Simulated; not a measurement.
## LiF (Fm-3m): Ba_Li, q = 0

Aim: the structure, spin and electronic states of Ba_Li in LiF (Fm-3m) with charge 0. The model is a cell of 54 host atoms with 1 Li taken out and 1 Ba put in.

Main program and level: unnamed code; plane-wave PAW DFT, PBEsol; relaxation and single points of a defect supercell.

## (1) The structure

The cell holds 54 atoms: 26 Li, 27 F and 1 Ba. Its edges and angles: a = 8.499 Å, b = 8.499 Å, c = 8.499 Å, α = 60.0°, β = 60.0°, γ = 60.0°. It derives from LiF (space group Fm-3m). Nearest the centre at fractional (0.667, 0.667, 0.333): Ba51 at 0.00 Å, F28 at 2.00 Å, F34 at 2.00 Å, F32 at 2.00 Å, F44 at 2.00 Å, F46 at 2.00 Å, F50 at 2.00 Å, Li13 at 2.83 Å.

Structure file:

```xyz
54
Lattice="0.0000 6.0099 6.0099 6.0099 0.0000 6.0099 6.0099 6.0099 0.0000" Properties=species:S:1:pos:R:3 pbc="T T T"
Li    0.0000    0.0000    0.0000
F     2.0033    2.0033    2.0033
Li    2.0033    2.0033    0.0000
F     4.0066    4.0066    2.0033
Li    4.0066    4.0066    0.0000
F     6.0099    6.0099    2.0033
Li    2.0033    0.0000    2.0033
F     4.0066    2.0033    4.0066
Li    4.0066    2.0033    2.0033
F     6.0099    4.0066    4.0066
Li    6.0099    4.0066    2.0033
F     8.0132    6.0099    4.0066
Li    4.0066    0.0000    4.0066
F     6.0099    2.0033    6.0099
Li    6.0099    2.0033    4.0066
F     8.0132    4.0066    6.0099
Li    8.0132    4.0066    4.0066
F    10.0165    6.0099    6.0099
Li    0.0000    2.0033    2.0033
F     2.0033    4.0066    4.0066
Li    2.0033    4.0066    2.0033
F     4.0066    6.0099    4.0066
Li    4.0066    6.0099    2.0033
F     6.0099    8.0132    4.0066
Li    2.0033    2.0033    4.0066
F     4.0066    4.0066    6.0099
Li    4.0066    4.0066    4.0066
F     6.0099    6.0099    6.0099
Li    6.0099    6.0099    4.0066
F     8.0132    8.0132    6.0099
Li    4.0066    2.0033    6.0099
F     6.0099    4.0066    8.0132
Li    6.0099    4.0066    6.0099
F     8.0132    6.0099    8.0132
Li    8.0132    6.0099    6.0099
F    10.0165    8.0132    8.0132
Li    0.0000    4.0066    4.0066
F     2.0033    6.0099    6.0099
Li    2.0033    6.0099    4.0066
F     4.0066    8.0132    6.0099
Li    4.0066    8.0132    4.0066
F     6.0099   10.0165    6.0099
Li    2.0033    4.0066    6.0099
F     4.0066    6.0099    8.0132
Li    4.0066    6.0099    6.0099
F     6.0099    8.0132    8.0132
Li    6.0099    8.0132    6.0099
F     8.0132   10.0165    8.0132
Li    4.0066    4.0066    8.0132
F     6.0099    6.0099   10.0165
Ba    6.0099    6.0099    8.0132
F     8.0132    8.0132   10.0165
Li    8.0132    8.0132    8.0132
F    10.0165   10.0165   10.0165
```

Known beforehand: the electronic dielectric constant, 2.09, and the static one, 9.46, from a response run on this crystal (DFPT, PBEsol) at that run's own cell.

The cell's shortest repeat is 8.5 Å.

The run is spin-polarised, with the moment locked to 1 μB.

## (2) Relaxing the atoms, PBEsol

Random displacements of about 0.05 Å break the site symmetry at the start, so that the relaxation can reach a distorted minimum if there is one. Forces are taken at one point at (¼, ¼, ¼). The electron count is odd, so at least one spin is unpaired; this run locks the moment at 1 μB.

q0_M1.relax/input.yaml

```yaml
crystal:
  lattice:
    - [0.0, 2.00329385, 2.00329385]
    - [2.00329385, 0.0, 2.00329385]
    - [2.00329385, 2.00329385, 0.0]
  atoms:
    - { symbol: Li, position: [0.0, 0.0, 0.0] }
    - { symbol: F, position: [0.5, 0.5, 0.5] }
  supercell: [3, 3, 3]
  defects: [{ substitution: { at: 50, symbol: Ba } }]
basis:
  ecutwfc: 420
  xc_grid: 2
hamiltonian:
  xc: pbesol
  pseudopotentials: { kind: paw, paw: { folder: soft_1 }, xc_functional: pbe }
kpoints:
  mp_grid: { grid: [1, 1, 1], shift: [0.25, 0.25, 0.25] }
magnetization:
  spin_polarized: true
  initial_magnetization: 1
  spin_locking: { lock_magnetization: hard }
scf:
  occupations: { method: fixed }
  max_iter: 60
output:
  forces: true
  charged_corrections: { epsilon: 2.09, static_epsilon: 9.46 }
relax:
  f_tol: 0.02
  max_steps: 80
  random_displacement: { amplitude: 0.05, seed: 7665 }
checkpoint:
  write: "../q0_M1.relax.run"
  compress: false
  write_wavefunctions: true
  write_every: 100000
```

Started as:

```
dft run input.yaml --threads 4 --pin off --max-ram 7536MiB --backend cpu --events-out ev --progress --plain --runs-dir out
```

Numbers of over 12 decimals in the logs are rounded to 6 here.

The log of the run:

```text
[... repeated set-up lines and file paths are left out, and long positions are rounded to six places ...]
Engine: dft, aarch64-unknown-linux-gnu
Pseudopotentials: kind: paw
Pseudopotential: Li, paw, valence charge 3, recommended cutoff 420 eV (normal), soft_1/Li.paw
Pseudopotential: F, paw, valence charge 7, recommended cutoff 420 eV (normal), soft_1/F.paw
Pseudopotential: Ba, paw, valence charge 10, recommended cutoff 420 eV (normal), soft_1/Ba.paw
Functional definition: PBEsol
  exchange = pbesol_x
  correlation = pbesol_c
Crystal: 54 atoms, lattice volume = 434.138 Å³
Basis set: ecut = 420 eV, 8441 PW (Γ), exchange–correlation on 120×120×120 points (8 copies of the dense FFT grid, shifted against one another)
Bands: 193, of which v1, the nominal top of the filled ones, is band 139 counted from 1 (138 counted from 0)
Symmetry: 1 space group operations
k-points: 1
Non-local potential: Li, projectors of the file, l = 0: 3, l = 1: 2, l = 2: 1
Non-local potential: F, projectors of the file, l = 0: 2, l = 1: 2, l = 2: 1
Non-local potential: Ba, projectors of the file, l = 0: 3, l = 1: 2, l = 2: 2, l = 3: 2
PAW form: soft (Blöchl's): semilocal exchange-correlation on the pseudo side does not see the compensation charge
PAW frozen core: F, regenerated for the run's functional, and the local potential with it (the file was generated under x = pbe(κ = 0.804, μ = 0.219515), c = pbe(β = 0.066725))
PAW frozen core: Ba, regenerated for the run's functional, and the local potential with it (the file was generated under x = pbe(κ = 0.804, μ = 0.219515), c = pbe(β = 0.066725))
PAW one-centre angular grid: Li, 110 points (default); XC on 64 Gauss nodes
PAW one-centre angular grid: F, 110 points (default); XC on 64 Gauss nodes
PAW one-centre angular grid: Ba, 194 points (default); XC on 64 Gauss nodes
Initial density: superposition of atomic densities (chi_scale 0.1, normalization cell, long waves kept (reshape's long-wave potential 0.18 eV rms))
Starting moments: Σ|m| = 1 μB on 54 of 54 sites
Initial wavefunctions: pseudopotential atomic-orbital guess
Functional: x = pbesol(κ = 0.804, μ = 0.123457), c = pbesol(β = 0.046)
SCF iter   1: F=—  HF=-32827.756208 eV  |F-HF|=—  |Δ(HF+E_count)|=         —  Δρ=4.60e-2 (↑4.60e-2 ↓4.05e-2)  dr2=4.91e1  dr2_m=2.21e-1  M=1.000 μB ∫|m|=1.025 μB  β_m=0.30  ethr=3.10e-3  ⟨swp⟩=8.0  Hψ=1443  notcnv=0  defer=104
preconditioner: auto → Resta (q_TF=auto, 2.531 Å⁻¹)  ε∞=3.5  [insulator: Δε(μ)=0.197 eV  Ē_g=14.666 eV  n_scr=112 (ndim 8)  ℏωp=23.2 eV  f_vac=0.000  ε∞_Penn≈3.5]
spin=Collinear: Resta preconditioning applied to the charge; magnetization (m = ρ↑ − ρ↓) channel mixes plain (no charge-response kernel on spin).
SCF iter   2: F=—  HF=-32820.520830 eV  |F-HF|=—  |Δ(HF+E_count)|=    7.24e0  Δρ=2.48e-2 (↑2.21e-2 ↓2.48e-2)  dr2=1.14e1  dr2_m=3.25e-2  M=1.000 μB ∫|m|=1.005 μB  β_m=0.40  ethr=3.10e-3  ⟨swp⟩=4.5  Hψ=652  notcnv=0  defer=103
SCF iter   3: F=—  HF=-32819.533142 eV  |F-HF|=—  |Δ(HF+E_count)|=   9.88e-1  Δρ=1.28e-2 (↑1.13e-2 ↓1.28e-2)  dr2=2.92e0  dr2_m=4.59e-3  M=1.000 μB ∫|m|=1.015 μB  β_m=0.52  ethr=3.10e-3  ⟨swp⟩=5.5  Hψ=586  notcnv=0  defer=104
SCF iter   4: F=—  HF=-32819.133606 eV  |F-HF|=—  |Δ(HF+E_count)|=   4.00e-1  Δρ=2.68e-3 (↑2.68e-3 ↓2.50e-3)  dr2=9.30e-2  dr2_m=2.29e-3  M=1.000 μB ∫|m|=1.037 μB  β_m=0.55  ethr=1.05e-3  ⟨swp⟩=5.5  Hψ=626  notcnv=0  defer=102
SCF iter   5: F=—  HF=-32819.149581 eV  |F-HF|=—  |Δ(HF+E_count)|=   1.60e-2  Δρ=1.32e-3 (↑1.32e-3 ↓1.23e-3)  dr2=1.87e-2  dr2_m=7.91e-4  M=1.000 μB ∫|m|=1.037 μB  β_m=0.75  ethr=3.36e-5  ⟨swp⟩=5.5  Hψ=521  notcnv=0  defer=105
SCF iter   6: F=—  HF=-32819.160425 eV  |F-HF|=—  |Δ(HF+E_count)|=   1.08e-2  Δρ=2.59e-4 (↑2.59e-4 ↓2.23e-4)  dr2=7.42e-4  dr2_m=2.17e-5  M=1.000 μB ∫|m|=1.034 μB  β_m=0.78  ethr=6.75e-6  ⟨swp⟩=3.5  Hψ=495  notcnv=0  defer=105
SCF iter   7: F=—  HF=-32819.161146 eV  |F-HF|=—  |Δ(HF+E_count)|=   7.21e-4  Δρ=1.35e-4 (↑1.20e-4 ↓1.35e-4)  dr2=1.75e-4  dr2_m=4.09e-6  M=1.000 μB ∫|m|=1.033 μB  β_m=0.76  ethr=2.68e-7  ⟨swp⟩=2.0  Hψ=609  notcnv=0  defer=105
SCF iter   8: F=—  HF=-32819.161138 eV  |F-HF|=—  |Δ(HF+E_count)|=   7.79e-6  Δρ=3.14e-5 (↑2.88e-5 ↓3.14e-5)  dr2=1.06e-5  dr2_m=4.19e-7  M=1.000 μB ∫|m|=1.033 μB  β_m=0.81  ethr=6.33e-8  ⟨swp⟩=2.0  Hψ=519  notcnv=0  defer=105
SCF iter   9: F=-32819.161138 eV  HF=-32819.161139 eV  |F-HF|=1.15e-6  |Δ(HF+E_count)|=   1.27e-6  Δρ=1.41e-5 (↑1.41e-5 ↓1.34e-5)  dr2=1.82e-6  dr2_m=2.60e-8  M=1.000 μB ∫|m|=1.033 μB  ethr=3.61e-9  ⟨swp⟩=4.0  Hψ=844  notcnv=0
SCF 1 converged in 9 iterations: F = -32819.161138 eV  dr2 = 1.82e-6
  greatest PAW one-centre occupation: 1.000 electrons in one spin orbital (limit 2), on the Li atom at site 28 (counted from 0), in its partial waves of l = 0
relax step   1: F+E_penalty+E_count = -32819.16113826 eV  Δ(F+E_penalty+E_count) = +0.000e0 eV  max|allowed force component| = 1.129e1 eV/Å  Δτ_max = 0.0000 Å  (9 SCF iters, dr2 threshold 1.00e-5 eV, accepted)
[... the SCF cycles and remarks between the steps are left out from here to the last step ...]
relax step   2: F+E_penalty+E_count = -32826.42315950 eV  Δ(F+E_penalty+E_count) = -7.262e0 eV  max|allowed force component| = 3.872e0 eV/Å  Δτ_max = 0.1950 Å  (8 SCF iters, dr2 threshold 1.00e-4 eV, accepted)
relax step   3: F+E_penalty+E_count = -32828.90866653 eV  Δ(F+E_penalty+E_count) = -2.486e0 eV  max|allowed force component| = 1.130e0 eV/Å  Δτ_max = 0.1630 Å  (7 SCF iters, dr2 threshold 1.00e-4 eV, accepted)
relax step   4: F+E_penalty+E_count = -32829.34709920 eV  Δ(F+E_penalty+E_count) = -4.384e-1 eV  max|allowed force component| = 4.545e-1 eV/Å  Δτ_max = 0.2000 Å  (6 SCF iters, dr2 threshold 1.00e-4 eV, accepted)
relax step   5: F+E_penalty+E_count = -32829.49326656 eV  Δ(F+E_penalty+E_count) = -1.462e-1 eV  max|allowed force component| = 1.245e-1 eV/Å  Δτ_max = 0.0631 Å  (5 SCF iters, dr2 threshold 1.76e-5 eV, accepted)
relax step   6: F+E_penalty+E_count = -32829.50629249 eV  Δ(F+E_penalty+E_count) = -1.303e-2 eV  max|allowed force component| = 6.385e-2 eV/Å  Δτ_max = 0.0129 Å  (5 SCF iters, dr2 threshold 1.16e-6 eV, accepted)
relax step   7: F+E_penalty+E_count = -32829.41922772 eV  Δ(F+E_penalty+E_count) = +8.706e-2 eV  max|allowed force component| = 5.950e-1 eV/Å  Δτ_max = 0.1089 Å  (8 SCF iters, rejected (line search))
relax step   8: F+E_penalty+E_count = -32829.51573807 eV  Δ(F+E_penalty+E_count) = -9.446e-3 eV  max|allowed force component| = 2.207e-2 eV/Å  Δτ_max = 0.0249 Å  (8 SCF iters, accepted)
relax step   9: F+E_penalty+E_count = -32829.51610441 eV  Δ(F+E_penalty+E_count) = -3.663e-4 eV  max|allowed force component| = 2.442e-2 eV/Å  Δτ_max = 0.0199 Å  (8 SCF iters, accepted)
relax step  10: F+E_penalty+E_count = -32829.50823030 eV  Δ(F+E_penalty+E_count) = +7.874e-3 eV  max|allowed force component| = 9.256e-2 eV/Å  Δτ_max = 0.0367 Å  (8 SCF iters, rejected (line search))
relax step  11: F+E_penalty+E_count = -32829.51554228 eV  Δ(F+E_penalty+E_count) = +5.621e-4 eV  max|allowed force component| = 3.638e-2 eV/Å  Δτ_max = 0.0183 Å  (8 SCF iters, rejected (line search))
SCF iter   1: F=—  HF=-32829.516096 eV  |F-HF|=—  |Δ(HF+E_count)|=         —  Δρ=4.41e-4 (↑4.24e-4 ↓4.41e-4)  dr2=1.05e-3  dr2_m=3.09e-5  M=1.000 μB ∫|m|=1.024 μB  β_m=0.30  ethr=2.48e-6  ⟨swp⟩=5.0  Hψ=722  notcnv=0  defer=105
SCF iter   2: F=—  HF=-32829.516254 eV  |F-HF|=—  |Δ(HF+E_count)|=   1.58e-4  Δρ=3.13e-4 (↑2.96e-4 ↓3.13e-4)  dr2=5.27e-4  dr2_m=1.42e-5  M=1.000 μB ∫|m|=1.024 μB  β_m=0.65  ethr=3.79e-7  ⟨swp⟩=1.0  Hψ=402  notcnv=0  defer=104
SCF iter   3: F=—  HF=-32829.516449 eV  |F-HF|=—  |Δ(HF+E_count)|=   1.95e-4  Δρ=4.47e-5 (↑4.17e-5 ↓4.47e-5)  dr2=2.42e-5  dr2_m=1.74e-7  M=1.000 μB ∫|m|=1.024 μB  β_m=0.61  ethr=1.90e-7  ⟨swp⟩=2.0  Hψ=562  notcnv=0  defer=100
SCF iter   4: F=—  HF=-32829.517030 eV  |F-HF|=—  |Δ(HF+E_count)|=   5.81e-4  Δρ=1.51e-5 (↑1.51e-5 ↓1.44e-5)  dr2=2.66e-6  dr2_m=1.10e-7  M=1.000 μB ∫|m|=1.024 μB  β_m=0.81  ethr=8.73e-9  ⟨swp⟩=2.0  Hψ=483  notcnv=0  defer=99
SCF iter   5: F=—  HF=-32829.517030 eV  |F-HF|=—  |Δ(HF+E_count)|=   3.93e-7  Δρ=3.64e-6 (↑3.57e-6 ↓3.64e-6)  dr2=1.83e-7  dr2_m=1.30e-9  M=1.000 μB ∫|m|=1.024 μB  β_m=0.84  ethr=9.59e-10  ⟨swp⟩=2.0  Hψ=512  notcnv=0  defer=99
SCF iter   6: F=-32829.517030 eV  HF=-32829.517030 eV  |F-HF|=3.69e-8  |Δ(HF+E_count)|=   8.02e-9  Δρ=2.26e-6 (↑2.22e-6 ↓2.26e-6)  dr2=5.12e-8  dr2_m=1.93e-10  M=1.000 μB ∫|m|=1.024 μB  ethr=3.61e-11  ⟨swp⟩=3.0  Hψ=836  notcnv=0
SCF 12 converged in 6 iterations: F = -32829.517030 eV  dr2 = 5.12e-8
relax step  12: F+E_penalty+E_count = -32829.51703011 eV  Δ(F+E_penalty+E_count) = -9.257e-4 eV  max|allowed force component| = 1.389e-2 eV/Å  Δτ_max = 0.0089 Å  (6 SCF iters, accepted)
NSCF: frozen V_eff on 1 k-points
the band table was solved once a step of the walk had ended and its energy, with any forces and stress, was formed, with the checks that follow a solve (1883 applications of the Hamiltonian). They found nothing against the state; [...]
SCF converged after 6 iterations
Stability checked in part: among states of this total moment the steps that led to this state did not find it unstable. No probe was made; neither looks for a lower state of another moment (fixed_total_moment; see scf.lower_state_search)
Magnetization: 1.0000 μB (139.0000 up, 138.0000 down)
Absolute magnetization: 1.0296 μB (∫|ρ↑−ρ↓|, with the PAW one-centre terms)
Spin contamination: 0.0017 ħ² per cell (⟨S²⟩ above its minimum at these occupations)
Per-site moments (μB) at R_I (Å): [(8.840736507151619e-5, 0.718747), (0.00021582, 0.790093), (0.000772005, 0.804148), [... 51 left out ...]
Free energy (F): -32829.517030 eV
Harris-Foulkes:  -32829.517030 eV  (|F-HF|=3.69e-8)
Internal energy: -32829.517030 eV  (E = F + TS)
E sigma→0 (E₀):  -32829.517030 eV
Fermi energy:    9.975480 (↑ 9.975480, ↓ 2.423812) eV
--- Per-component energies (eV) ---
  E_band       = -2885.357448
  E_kinetic    = 6000.242995
  E_local      = -17416.672925  (includes V_loc(G=0)·N_el)
  E_nonlocal   = 1962.189368
  E_hartree    = 6069.007748
  E_xc         = -2514.741467
  E_vxc        = -3123.632253  (∫ρ·V_xc dr)
  E_paw        = -11057.224799  (= ΣΔE_a)
  E_vpaw       = -2445.545086  (= ΣTr[D̂ρ^β])
  E_aug_tail   = 0.026354  (compensation charges beyond the density's cutoff)
  E_ewald      = -15873.641694
  E_core_change = 1.297389  (= ΣΔE_core)
  E_smearing   = -0.000000  (= −TS)
  E_closure    = 0.000000  (closes the sum)
  Σ components = -32829.517030   (vs F -32829.517030, Δ=0.00e0)
--- Forces (eV/Å), atoms counted from 1 ---
  atom   1  Li    -0.00025756    -0.00186586    -0.00131868
  atom   2  F      0.00054864    -0.00155403     0.00211028
  [... 25 atoms left out ...]
  atom  28  F     -0.00204539    -0.00210117    -0.01046660
  [... 3 atoms left out ...]
  atom  32  F      0.00064090    -0.00917155    -0.00050974
  [... 1 atom left out ...]
  atom  34  F      0.01362023    -0.00498577    -0.00269874
  atom  35  Li     0.00015636    -0.00315379    -0.00034166
  [... 8 atoms left out ...]
  atom  44  F     -0.01388486     0.00260513     0.00372262
  [... 1 atom left out ...]
  atom  46  F     -0.00171341     0.00907874    -0.00091771
  atom  47  Li    -0.00081439    -0.00023719    -0.00085758
  [... 2 atoms left out ...]
  atom  50  F     -0.00085371    -0.00071397     0.01050432
  atom  51  Ba     0.00096399     0.00047970    -0.00257518
  [... 1 atom left out ...]
  atom  53  Li    -0.00188327    -0.00046989     0.00037296
  [... 1 atom left out ...]
  max |Σ_I F_I| component: 2.69e-5 eV/Å
--- Band table (eV) ---
  k-point 0 ↑: bands = ["-38.4183", "-38.4052", "-38.4026", "-38.3898", [... 185 left out ...] "18.5586", "18.5623", "18.5647", "19.0202"]
  k-point 0 ↓: bands = ["-38.3916", "-38.3848", "-38.3824", "-38.3780", [... 185 left out ...] "18.5816", "18.6024", "18.6062", "19.0641"]
--- Relaxed structure (12 steps of the walk, 9 accepted, 0 SCFs on fresh bases) ---
  F+E_penalty+E_count = -32829.51703011 eV   max|allowed force component| = 1.389e-2 eV/Å
  atoms:
    - { symbol: Li, position: [0.007673, 0.006979, -0.007114] }
    - { symbol: F, position: [0.165839, 0.165350, 0.167426] }
    [... 25 atoms left out ...]
    - { symbol: F, position: [0.470103, 0.469277, 0.552608] }
    [... 3 atoms left out ...]
    - { symbol: F, position: [0.469973, 0.884416, 0.136997] }
    [... 1 atom left out ...]
    - { symbol: F, position: [0.449807, 0.862581, 0.530950] }
    - { symbol: Li, position: [0.318000, 0.665801, 0.683060] }
    [... 8 atoms left out ...]
    - { symbol: F, position: [0.884116, 0.469158, 0.137229] }
    [... 1 atom left out ...]
    - { symbol: F, position: [0.863289, 0.448395, 0.530678] }
    - { symbol: Li, position: [0.666667, 0.317209, 0.682900] }
    [... 2 atoms left out ...]
    - { symbol: F, position: [0.863453, 0.862826, 0.115880] }
    - { symbol: Ba, position: [0.666592, 0.666140, 0.333707] }
    [... 1 atom left out ...]
    - { symbol: Li, position: [0.669406, 0.669399, 0.678626] }
    [... 1 atom left out ...]
```

Wall time 96 s (4 threads of Arm Neoverse V1, shared host); peak memory 1.3 GiB; 6.2 min of CPU time.

The steps of the relaxation:

```tsv
step	energy less that of the first step (eV)	largest force component (eV/Å)
1	0.0000	11.2875
2	-7.2620	3.8720
3	-9.7475	1.1298
4	-10.1860	0.4545
5	-10.3321	0.1245
6	-10.3452	0.0639
7	-10.2581	0.5949
8	-10.3546	0.0221
9	-10.3550	0.0244
10	-10.3471	0.0926
11	-10.3544	0.0364
12	-10.3559	0.0139
```

Relaxation steps 7, 10, 11 were tried and not accepted.

The atoms that moved most (Å, from the sites as typed, ahead of the random displacement, the mean shift of all atoms taken out):

```tsv
atom	dx	dy	dz	length
F28	0.132	0.133	-0.361	0.407
F32	0.129	-0.362	0.130	0.406
F50	-0.128	-0.128	0.362	0.404
F46	-0.125	0.361	-0.127	0.403
F44	-0.362	0.125	0.123	0.402
F34	0.362	-0.119	-0.122	0.400
F26	-0.083	-0.084	-0.084	0.145
F52	0.079	0.079	0.080	0.138
```

The largest force component ends at 0.0139 eV/Å, within the tolerance of 0.02 eV/Å. The energy fell by 10.36 eV, counted from the randomly displaced start.

Neighbours of Ba51 at the end:

```tsv
atom	distance (Å)
F32	2.371
F44	2.371
F28	2.372
F50	2.372
F34	2.372
F46	2.373
Li33	2.956
Li45	2.956
Li49	2.956
Li15	2.957
Li39	2.957
Li53	2.958
Li21	2.965
Li37	2.965
Li13	2.965
Li9	2.966
```

(Continued in part 2 of 2.)

[Logs are printed without paths, hosts, clocks, repeated set-up lines and the standing remarks that a program may print on its own settings, such as how far it seeks lower states.]

[Hosts, paths, dates, database ids (printed as entryN), source tags and the programs' standing remarks are cut or masked in the printed files.]

[A defect's name tells the site on which it was built; relaxed atoms can leave that site.]

[For some hosts the program warned that the k-mesh of the response run may be too coarse for force constants and the static dielectric constant; such warnings are not shown here.]
